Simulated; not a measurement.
# Charge state 0 of Ni_Si in SiC (P6_3mc), part 2 of 2

Aim: the structure, spin and electronic states of Ni_Si in SiC (P6_3mc) with charge 0. The model is a cell of 108 host atoms with 1 Si taken out and 1 Ni put in.

Plane-wave PAW DFT, r2SCAN; relaxation and single points of a defect supercell.

So far: The structure; Relaxation, r2SCAN.

## (3) Single point on the relaxed structure

Level of this step: plane-wave PAW DFT, r2SCAN; single point of a neutral defect supercell on the structure relaxed with r2SCAN; PAW set soft_1.

Defect states can disperse in a cell of this size, so the energy is taken again at a 2×2×2 shifted mesh, on the relaxed structure. This run also reports how far each state near the gap is spread.

The sampling is now a 2×2×2 shifted mesh.

q0.point/input.yaml reads:

```yaml
crystal:
  checkpoint: "../q0.relax.run"
  host: checkpoint
basis:
  ecutwfc: 500
  xc_grid: 2
hamiltonian:
  xc: r2scan
  pseudopotentials: { kind: paw, paw: { folder: soft_1 } }
kpoints:
  mp_grid: { grid: [2, 2, 2], shift: [0.5, 0.5, 0.5] }
scf:
  occupations: { method: fermi_dirac, width: 0.01 }
  max_iter: 100
output:
  forces: true
  eigenvalues: true
  charged_corrections:
    epsilon: [7.09, 7.09, 7.35]
    static_epsilon: [10.43, 10.43, 10.95]
    defect_position: [0.666667, 0.666667, 0.499722]
  eigenstates: { localisation: true }
  populations: true
  band_densities: [{ bands: [v1, v1] }, { bands: [c1, c1] }]
  write_density: true
  write_potential: true
  volumetric_format: npy
checkpoint:
  read: "../q0.relax.run"
  write: "../q0.point.run"
  compress: false
  write_wavefunctions: false
  write_every: 100000
```

Run with:

```
> dft run input.yaml --threads 4 --pin off --max-ram 15073MiB --backend cpu --events-out ev --progress --plain --runs-dir out
```

Numbers of over 12 decimals in the logs are rounded to 6 here.

The program printed:

```text
[...]
crystal.checkpoint: the structure is that of <dir>, a `relax` run, at its step 7: its result, under r2scan at a charge of 0 e; 108 atoms read, 0 with a starting moment; crystal.structure_sha256 for this input is
[...]
Crystal: 108 atoms, lattice volume = 1116.095 Å³
Basis set: ecut = 500 eV, 28399 PW (Γ), exchange–correlation on 144×144×240 points (8 copies of the dense FFT grid, shifted against one another)
Bands: 331, of which v1, the nominal top of the filled ones, is band 223 counted from 1 (222 counted from 0)
Symmetry: 1 space group operations
[...]
k-points: 4 of 8 (time reversal used)
[...]
Stability of the state it starts from, as read at its close in the unpolarized treatment: not read negative (Ritz values of 1 − χ₀K, real part plus size of imaginary part, from 1.2 to 2.7, by its mixing steps under no symmetry)
[...]
SCF iter  13: F=-53333.308782 eV  HF=-53333.308782 eV  |F-HF|=1.45e-8  |Δ(HF+E_count)|=   1.12e-8  Δρ=1.30e-6  dr2=1.65e-8  dr2_τ=3.07e-10  ethr=2.24e-11  ⟨swp⟩=7.0  Hψ=7033  notcnv=0
SCF 1 converged in 13 iterations: F = -53333.308782 eV  dr2 = 1.65e-8
[...]
SCF converged after 13 iterations
Free energy (F): -53333.308782 eV
[...]
Internal energy: -53333.302928 eV  (E = F + TS)
E sigma→0 (E₀):  -53333.305855 eV
Entropy (-TS):   -0.005854 eV (-0.054 meV/atom)
Fermi energy:    10.487478 eV
[...]
--- Forces (eV/Å), atoms counted from 1 ---
  atom   1  Si     0.05302444    -0.02673277     0.07150522
  atom   2  Si    -0.02732946     0.02794306    -0.03523893
  [... 26 atoms left out ...]
  atom  29  Si     0.12448109    -0.09725007    -0.06658821
  [... 21 atoms left out ...]
  atom  51  Si     0.02504520    -0.01605938     0.13849139
  [... 7 atoms left out ...]
  atom  59  C      0.79538925     0.06498530     0.35440558
  [... 2 atoms left out ...]
  atom  62  Si     0.12227356    -0.08493590     0.02909790
  [... 2 atoms left out ...]
  atom  65  Si     0.10751180     0.11791975    -0.01860009
  [... 5 atoms left out ...]
  atom  71  C     -0.12852603     0.14789170     0.42942211
  [... 26 atoms left out ...]
  atom  98  Si    -0.19490305    -0.21409702    -0.09734229
  [... 2 atoms left out ...]
  atom 101  Ni    -0.47626701     0.31708936    -0.34753847
  [... 2 atoms left out ...]
  atom 104  C      0.11173551    -0.25829045    -0.37249900
  [... 2 atoms left out ...]
  atom 107  C      0.24920959    -0.69480266     0.63592315
  [... 1 atom left out ...]
  max |Σ_I F_I| component: 6.30e-2 eV/Å
--- Band table (eV) ---
[...]
[... further k-points left out ...]
--- Löwdin populations: 108 sites ---
  site symbol       q [e]
     0     Si      2.9325
     1     Si      2.9305
  [... 26 atoms left out ...]
    28     Si      2.9767
  [... 21 atoms left out ...]
    50     Si      2.9782
  [... 7 atoms left out ...]
    58      C      4.9229
  [... 2 atoms left out ...]
    61     Si      2.9432
  [... 2 atoms left out ...]
    64     Si      2.9600
  [... 5 atoms left out ...]
    70      C      4.8559
  [... 26 atoms left out ...]
    97     Si      2.9505
  [... 2 atoms left out ...]
   100     Ni     17.0939
  [... 2 atoms left out ...]
   103      C      4.8940
  [... 2 atoms left out ...]
   106      C      4.9459
  [... 1 atom left out ...]
  spilling = 0.010011 (of n_electrons = 446.000000)
--- Band densities, each state counted as filled ---
  window                                       electrons  max residual (eV)  cut levels
  bands: [v1, v1]                               2.000000             1.6e-9           0
  bands: [c1, c1]                               2.000000             1.5e-7           0
```

Wall time 2.9 min (4 threads of Intel Xeon 6975P-C (Granite Rapids), shared host); peak memory 8.3 GiB; 9.7 min of CPU time.

Under r2SCAN at a 2×2×2 shifted mesh the largest force component on this structure is 0.80 eV/Å, so it isn't at rest in these settings.

From eigenstates.tsv, first k-point; energies on the run's zero. The participation number counts the atoms that a state is spread over, of 108; bands count from 0.

```
spin  band  energy (eV)  occupation  participation  largest share on  share
both   217        8.845        2.00           54.0             Ni101   0.08
both   218        8.898        2.00           19.2             Ni101   0.21
both   219        8.958        2.00           60.9             Ni101   0.07
both   220        9.001        2.00           72.2             Ni101   0.04
both   221        9.135        2.00           69.0             Ni101   0.06
both   222       10.004        2.00            4.9             Ni101   0.41
both   223       10.519        0.08            6.3             Ni101   0.34
both   224       10.602        0.00            6.3             Ni101   0.35
both   225       12.342        0.00           91.6              Si16   0.02
both   226       12.392        0.00           88.1               Si4   0.02
both   227       12.620        0.00           93.3              Si87   0.02
```

Löwdin populations of the atoms near the centre, and their excess over far atoms of the same element, which can also hold differences between inequivalent host sites (the log counts sites from 0):

```
 atom  distance from the centre (Å)  electrons  excess
Ni101                          0.12     17.094       -
  C71                          1.89      4.856  -0.120
 C104                          1.89      4.894  -0.082
  C59                          1.96      4.923  -0.053
 C107                          1.98      4.946  -0.030
 Si65                          3.06      2.960   0.017
 Si98                          3.06      2.950   0.008
 Si51                          3.06      2.978   0.036
```

Electrostatic potential energy in the ac plane at fractional y = 0.667, through the centre, with atoms of Si and C and Ni within 0.45 Å of it. With pseudopotentials it is smooth inside the atoms' cores, unlike the true potential.

Values in eV, 13 rows by 16 columns, each cell a mean:
```
-11   0  11   9  -5 -11  -5   9  11   1 -11  -9   6  11   6  -9
-24   2   7   7  -6 -24  -8   7   7   2 -23 -17   6   6   7 -16
  8   9   4   6  10   8   9   6   4   9   8   9   7   3   7   9
 13  11   7   8  12  13  12   8   7  11  13  13  10   7  10  12
 11   9   3   4  10  11  10   5   2   8  11  11   7   3   7  11
  0   8  10  10   5  -1   5  10  10   9   2   1   9  11   9   2
-17  -8   9   7 -16 -15 -17   7  11   0  -2  -2  -1  10   1 -20
-12   6  11  11   0 -13   0  11  11   7 -10  -6  10  11   9  -7
-10   4   2   3  -1 -11  -1   4   1   3 -10  -6   6   1   5  -6
 13  11   9   9  12  13  12  10   9  12  13  13  11   9  11  13
 12   9   2   4  10  12  10   4   2   9  12  11   6   1   7  11
 10  10   8   9  10  10  10   9   8  10  10  10  10   8  10  10
-12  -3   9   8  -9 -11  -9   7   9  -2 -12 -12   3   9   4 -13
```
Columns run along a (9.2 Å; values clipped at the 3rd and 97th percentile), rows up along c (15.1 Å). Atoms in or near the plane, at fractional coordinates: Si at (0.00, 0.50), Si at (0.00, 0.00), C at (0.00, 0.87), C at (0.00, 0.37), Si at (0.33, 0.50), Si at (0.33, 0.00), C at (0.33, 0.87), C at (0.33, 0.37), Ni at (0.67, 0.50), Si at (0.67, 0.00), C at (0.67, 0.87), C at (0.66, 0.37).

Valence density in the ac plane at fractional y = 0.667, through the centre, with atoms of Si and C and Ni within 0.45 Å of it. It is the smooth field of the valence electrons, not physical close to the nuclei.

Ten steps, logarithmic in the rise over the least value, from '_' (0 e/Å³) to '@' (32 e/Å³), each cell a mean:
```
......______............______..........______......
::::..______..::::::::..______..::::::..________..::
----::..__..::--------....__..::------::..____..::--
----::......::--------::......::------::........::--
......______............______............____......
________..________________..______________....______
______..::....________..::::..__________..::::..____
____..::::::..________..::::::..________..::::..____
______......____________......____________....______
____________________________________________________
__..............____............::----::..........__
__..............____..........::##@@@@++::........__
......______............______..++####==..______....
::::..______..::::::::..______..::::::..________..::
----::..__..::--------....__..::------::..____..::--
----::......::------::::......::------::........::--
......______............______..........________....
________..________________..______________....______
______..::....________..::::..__________..::::..____
____..::::::..________..::::::..________..::::..____
______......____________......____________....______
____________________________________________________
__..............____..............__................
__..............____..............____............__
```
Columns run along a (9.2 Å), rows up along c (15.1 Å). Atoms in or near the plane, at fractional coordinates: Si at (0.00, 0.50), Si at (0.00, 0.00), C at (0.00, 0.87), C at (0.00, 0.37), Si at (0.33, 0.50), Si at (0.33, 0.00), C at (0.33, 0.87), C at (0.33, 0.37), Ni at (0.67, 0.50), Si at (0.67, 0.00), C at (0.67, 0.87), C at (0.66, 0.37).

## (4) Outcome

```json
{
  "charge": "0",
  "total moment": "none, the run has no spin polarisation",
  "energy over the lowest state of this charge, uncorrected": "0.43 eV",
  "energy gained in the first finished relaxation of this state as set up": "3.77 eV, from the randomly displaced start",
  "largest displacement from the ideal sites": "0.12 Å",
  "neighbours of Ni101": "C 1.91, C 1.91, C 1.97, C 1.97, Si 2.98, Si 2.98, Si 2.99, Si 2.99 Å",
  "move of Ni101 off its site": "0.12 Å",
  "states at the filling edge": "filled in part"
}
```

In words: At charge 0 the cell relaxes by 3.77 eV from its start (a figure that depends in part on that start) in its first finished relaxation; after the last one (r2SCAN) atoms stand up to 0.12 Å from the ideal sites. place-levels (r2SCAN) holds charge 0 at 2 μB (lowest) and 0 μB (0.43 eV over the lowest), and puts (+1/0) at 0.31 eV and (0/−1) at 1.15 eV above the valence top, with a gap of 2.37 eV. Another run of this charge, with another spin or start, lies 0.43 eV lower under r2SCAN at a 2×2×2 shifted mesh, so this is not the ground state. The energy fell by 3.767 eV from the randomly displaced start; against the sites as typed, C107 ends farthest off, by 0.12 Å, once the mean shift is taken out. Under r2SCAN at a 2×2×2 shifted mesh, some levels at the filling edge are filled in part, under a smearing of 0.01 eV. Limits: r2SCAN makes the gap too small and tends to spread out bound carriers; force components of up to 0.80 eV/Å remain in a run at the final settings.

[Logs are printed without paths, hosts, clocks, repeated set-up lines and the standing remarks that a program may print on its own settings, such as how far it seeks lower states.]

[Hosts, paths, dates, database ids (printed as entryN), source tags and the programs' standing remarks are cut or masked in the printed files.]

[A defect's name tells the site on which it was built; relaxed atoms can leave that site.]

[For some hosts the program warned that the k-mesh of the response run may be too coarse for force constants and the static dielectric constant; such warnings are not shown here.]
